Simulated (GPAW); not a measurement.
## Energy-loss spectra of PtS2 at finite momentum

Wanted: the plasmon energy of PtS2 and how it moves with q.

Method: DFT, PBE, plane-wave PAW (GPAW data sets), scalar-relativistic, RPA, finite momentum transfer, in GPAW 26.7.0.

### Step 1. The structure

Symmetry: P-3m1, No. 164, trigonal system. The conventional cell has a = 3.543 Å, b = 3.543 Å, c = 5.039 Å, α = 90.00°, β = 90.00°, γ = 120.00°. Nearest to Pt lie 6 S at 2.34 Å. Nearest to S lie 3 Pt at 2.34 Å. Farther neighbours and most contacts between anions are not listed.

As a file:

```cif
data_structure
_symmetry_space_group_name_H-M 'P 1'
_symmetry_Int_Tables_number 1
_cell_length_a 3.5432
_cell_length_b 3.5432
_cell_length_c 5.0388
_cell_angle_alpha 90.000
_cell_angle_beta 90.000
_cell_angle_gamma 120.000
_cell_volume 54.78
loop_
_atom_site_label
_atom_site_type_symbol
_atom_site_fract_x
_atom_site_fract_y
_atom_site_fract_z
_atom_site_occupancy
Pt1 Pt 0.00000 0.00000 0.00000 1
S2 S 0.66667 0.33333 0.77300 1
S3 S 0.33333 0.66667 0.22700 1
```

### Step 2. Bands for the response

At the fixed density, many empty bands are solved on the mesh of the response, since the spectrum sums over them.

This step: DFT, PBE, plane-wave PAW (GPAW data sets), scalar-relativistic, bands at fixed density (GPAW 26.7.0).

Contents of nscf.py:

```python
from ase.dft.bandgap import bandgap
from gpaw import GPAW, FermiDirac

calc = GPAW('gs.gpw').fixed_density(kpts={'size': (15, 15, 9), 'gamma': True}, nbands=61, convergence={'bands': 55},
                                    occupations=FermiDirac(0.001), txt='nscf.txt')
print('gap (eV)', bandgap(calc, output=None)[0])
print('direct gap (eV)', bandgap(calc, direct=True, output=None)[0])
print('top band over the Fermi level (eV)', min(calc.get_eigenvalues(kpt=k)[54] for k in range(len(calc.get_ibz_k_points()))) - calc.get_fermi_level())
calc.write('full.gpw', mode='all')
```

Started as:

```
$ OMP_NUM_THREADS=1 python nscf.py
```

Numbers of over 12 decimals in the logs are rounded to 6 here.

Output:

```text
Diagonalizing LCAO Hamiltonian
Converting LCAO to pw mode
convergence criteria:
- Maximum integral of absolute [eigenst]ate change: 4e-08 eV^2 / valence electron
maximum number of iterations: 150

SCF iterations
|iter     |      energy | eigst |  dens |
|iter:   1||             | +3.68 |       |
|iter:   2||             | +2.45 |       |
|iter:   3||             | +1.26 |       |
[...]
|iter:  12||             | -7.00 |       |
|iter:  13||             | -7.37 |       |
|iter:  14||             | -7.67c|       |
SCF steps: 14
  __  _  _
 | _ |_)|_||  |
 |__||  | ||/\| - 26.7.0

Versions:
  Python: 3.12.14
  ASE:    3.29.0
  Numpy:  2.5.5
  Scipy:  1.18.1
  Libxc:  7.0.0

Input parameters:
  mode=PW(ecut=500.0),
  convergence={'bands': 55},
  gpts=array([20, 20, 27]),
  kpts=MonkhorstPack(size=(15, 15, 9), gamma=True),
  maxiter=150,
  nbands=61,
  occupations=Occupations(name='fermi-dirac', width=0.001, fixmagmom=False),
  parallel={},
  xc=XC(name='PBE')

--- standard output ---
gap (eV) 0.780116
direct gap (eV) 0.954696
top band over the Fermi level (eV) 37.377261
```

Wall time 5.3 min (1 thread of Arm Neoverse V2, shared host); peak memory 0.51 GiB.

Read-outs, printed or worked out from the files:

```
gap on the k-mesh      : 0.7801 eV
direct gap on the mesh : 0.9547 eV
```

### Step 3. Loss at finite momentum

The inverse dielectric function at finite momentum is what electrons and inelastic X-rays measure.

This step: DFT, PBE, plane-wave PAW (GPAW data sets), scalar-relativistic, RPA, finite momentum transfer (GPAW 26.7.0).

Contents of eels.py:

```python
import numpy as np
from gpaw.response.df import DielectricFunction

df = DielectricFunction('full.gpw', frequencies={'type': 'nonlinear', 'domega0': 0.03, 'omega2': 8},
                        ecut=50,
                        eta=0.15,
                        nbands=55,
                        txt='df.txt')
for i, q_c in enumerate([[0.0666666667, 0.0000000000, 0.0000000000], [0.1333333333, 0.0000000000, 0.0000000000], [0.2000000000, 0.0000000000, 0.0000000000], [0.2666666667, 0.0000000000, 0.0000000000], [0.3333333333, 0.0000000000, 0.0000000000], [0.4000000000, 0.0000000000, 0.0000000000]]):
    df.get_eels_spectrum(xc='RPA', q_c=np.array(q_c), filename=f'eels_{i}.csv')
```

Started as:

```
$ OMP_NUM_THREADS=1 python eels.py
```

Output:

```text
Using integrator: PointIntegrator
NonLinearFrequencyDescriptor(from 0.000 to 96.040 eV, 537 points)
Nonperiodic BCs:  [False False False]
Using integrator: PointIntegrator
NonLinearFrequencyDescriptor(from 0.000 to 96.040 eV, 537 points)
Nonperiodic BCs:  [False False False]

Calculating chi0 body with:
    Ground state adapter containing:
    Number of spins: 1
    Number of kpoints: 2025
    Number of irreducible kpoints: 211
    Number of completely occupied states: 14
    Number of partially occupied states: 14

    Linear response parametrization:
    q_c: [0.0666666667, 0.0, 0.0]
    Number of frequency points: 537
    Planewave cutoff: 50.0
    Number of bands: 55
    Number of planewaves: 39
    Broadening (eta): 0.15

Integrating chi0 body.

Symmetries of q_c:
    Direct symmetries (Uq -> q): 2
    Indirect symmetries (TUq -> q): 0
In total 2 allowed symmetries.

1080 groups of equivalent kpoints. 46.666667% reduction.

Integral kind: spectral function
```

The job ended after 8.1 min (1 thread; peak memory 0.3 GiB).

Numbers from this step:

```
centre of weight of the strongest loss peak in the window : 23.92 eV
```

The momentum lies along (0.87, 0.50, 0.00); sum at mesh points, not converged in k. Loss function −Im 1/ε(q,E) against energy loss; read off at these points:

| energy loss (eV) | q = 0.14 Å⁻¹ | q = 0.27 Å⁻¹ | q = 0.41 Å⁻¹ | q = 0.55 Å⁻¹ | q = 0.68 Å⁻¹ | q = 0.82 Å⁻¹ |
| --- | --- | --- | --- | --- | --- | --- |
| 0.0 | 0 | 0 | 0 | 0 | 0 | 0 |
| 1.0 | 0.00431 | 0.00383 | 0.00337 | 0.00329 | 0.00346 | 0.00342 |
| 2.0 | 0.0259 | 0.0220 | 0.0204 | 0.0206 | 0.0210 | 0.0212 |
| 3.0 | 0.0530 | 0.0462 | 0.0448 | 0.0422 | 0.0447 | 0.0463 |
| 4.0 | 0.0867 | 0.0846 | 0.0802 | 0.0808 | 0.0833 | 0.0835 |
| 5.0 | 0.185 | 0.179 | 0.175 | 0.166 | 0.152 | 0.127 |
| 6.0 | 0.185 | 0.179 | 0.171 | 0.149 | 0.124 | 0.102 |
| 7.0 | 0.148 | 0.160 | 0.168 | 0.165 | 0.151 | 0.135 |
| 8.0 | 0.139 | 0.148 | 0.172 | 0.189 | 0.197 | 0.194 |
| 9.0 | 0.193 | 0.216 | 0.230 | 0.234 | 0.234 | 0.250 |
| 10.0 | 0.373 | 0.310 | 0.261 | 0.223 | 0.218 | 0.208 |
| 11.0 | 0.367 | 0.329 | 0.294 | 0.269 | 0.269 | 0.247 |
| 12.0 | 0.311 | 0.310 | 0.301 | 0.296 | 0.280 | 0.250 |
| 13.0 | 0.300 | 0.307 | 0.314 | 0.304 | 0.301 | 0.285 |
| 14.0 | 0.360 | 0.373 | 0.371 | 0.351 | 0.322 | 0.311 |
| 15.0 | 0.456 | 0.440 | 0.424 | 0.405 | 0.391 | 0.368 |
| 16.0 | 0.566 | 0.550 | 0.544 | 0.517 | 0.479 | 0.446 |
| 17.0 | 0.669 | 0.663 | 0.646 | 0.626 | 0.581 | 0.527 |
| 18.0 | 0.819 | 0.830 | 0.817 | 0.782 | 0.740 | 0.677 |
| 19.0 | 1.08 | 1.05 | 1.02 | 0.942 | 0.843 | 0.765 |
| 20.0 | 1.36 | 1.33 | 1.28 | 1.22 | 1.12 | 1.00 |
| 21.0 | 1.54 | 1.49 | 1.43 | 1.33 | 1.19 | 1.05 |
| 22.0 | 1.79 | 1.75 | 1.65 | 1.49 | 1.37 | 1.27 |
| 23.0 | 2.24 | 2.08 | 1.93 | 1.76 | 1.55 | 1.36 |
| 23.7 | 2.48 | 2.28 | 2.09 | 1.86 | 1.63 | 1.46 |
| 24.0 | 2.44 | 2.33 | 2.11 | 1.90 | 1.67 | 1.50 |
| 24.3 | 2.43 | 2.33 | 2.10 | 1.89 | 1.70 | 1.52 |
| 24.8 | 2.44 | 2.33 | 2.16 | 1.98 | 1.77 | 1.62 |
| 25.0 | 2.39 | 2.32 | 2.16 | 1.98 | 1.80 | 1.65 |
| 25.3 | 2.21 | 2.22 | 2.15 | 2.02 | 1.87 | 1.70 |
| 26.0 | 1.83 | 1.81 | 1.80 | 1.83 | 1.83 | 1.73 |
| 27.0 | 1.45 | 1.47 | 1.51 | 1.48 | 1.46 | 1.44 |
| 28.0 | 1.22 | 1.23 | 1.25 | 1.26 | 1.26 | 1.22 |
| 29.0 | 1.03 | 1.05 | 1.07 | 1.07 | 1.06 | 1.06 |
| 30.0 | 0.902 | 0.910 | 0.900 | 0.886 | 0.886 | 0.883 |
| 31.0 | 0.652 | 0.682 | 0.725 | 0.753 | 0.772 | 0.773 |
| 32.0 | 0.566 | 0.589 | 0.610 | 0.648 | 0.679 | 0.676 |
| 33.0 | 0.568 | 0.547 | 0.547 | 0.565 | 0.579 | 0.604 |
| 34.0 | 0.497 | 0.515 | 0.523 | 0.530 | 0.547 | 0.546 |
| 35.0 | 0.403 | 0.432 | 0.467 | 0.507 | 0.531 | 0.531 |
| 36.0 | 0.364 | 0.384 | 0.413 | 0.446 | 0.482 | 0.502 |

The loss function −Im 1/ε(q,E) (q = 0.14 Å⁻¹) has its highest peak at 23.7 eV.

### Step 4. Outcome

| Item | Value |
| --- | --- |
| centre of weight of the strongest loss peak in the window (loss at finite momentum, q = 0.14 per Å) | 23.9 eV |

**Reading.** At q = 0.14 Å⁻¹ the loss function has distinct maxima near 10.2 eV and 23.8 eV. Loss at finite momentum: the centre of weight of the main loss peak, taken over the points above half height, moves from 23.9 eV at q = 0.14 Å⁻¹ to 24.6 eV at 0.68 Å⁻¹. Heights and fine structure depend on the k-mesh and the broadening typed. Spin-orbit coupling is left out although heavy atoms are present. The window ends at 36 eV, and stronger loss can lie above it. Excitons are missing, and the PBE gap sets the onset of loss too low as a rule.

[Machine, clock and banner lines and Python warnings are left out of the logs.]

[Logs are printed without paths, hosts, clocks, repeated set-up lines and the standing remarks that a program may print on its own settings, such as how far it seeks lower states.]

[Hosts, paths, dates, database ids (printed as entryN), source tags and the programs' standing remarks are cut or masked in the printed files.]
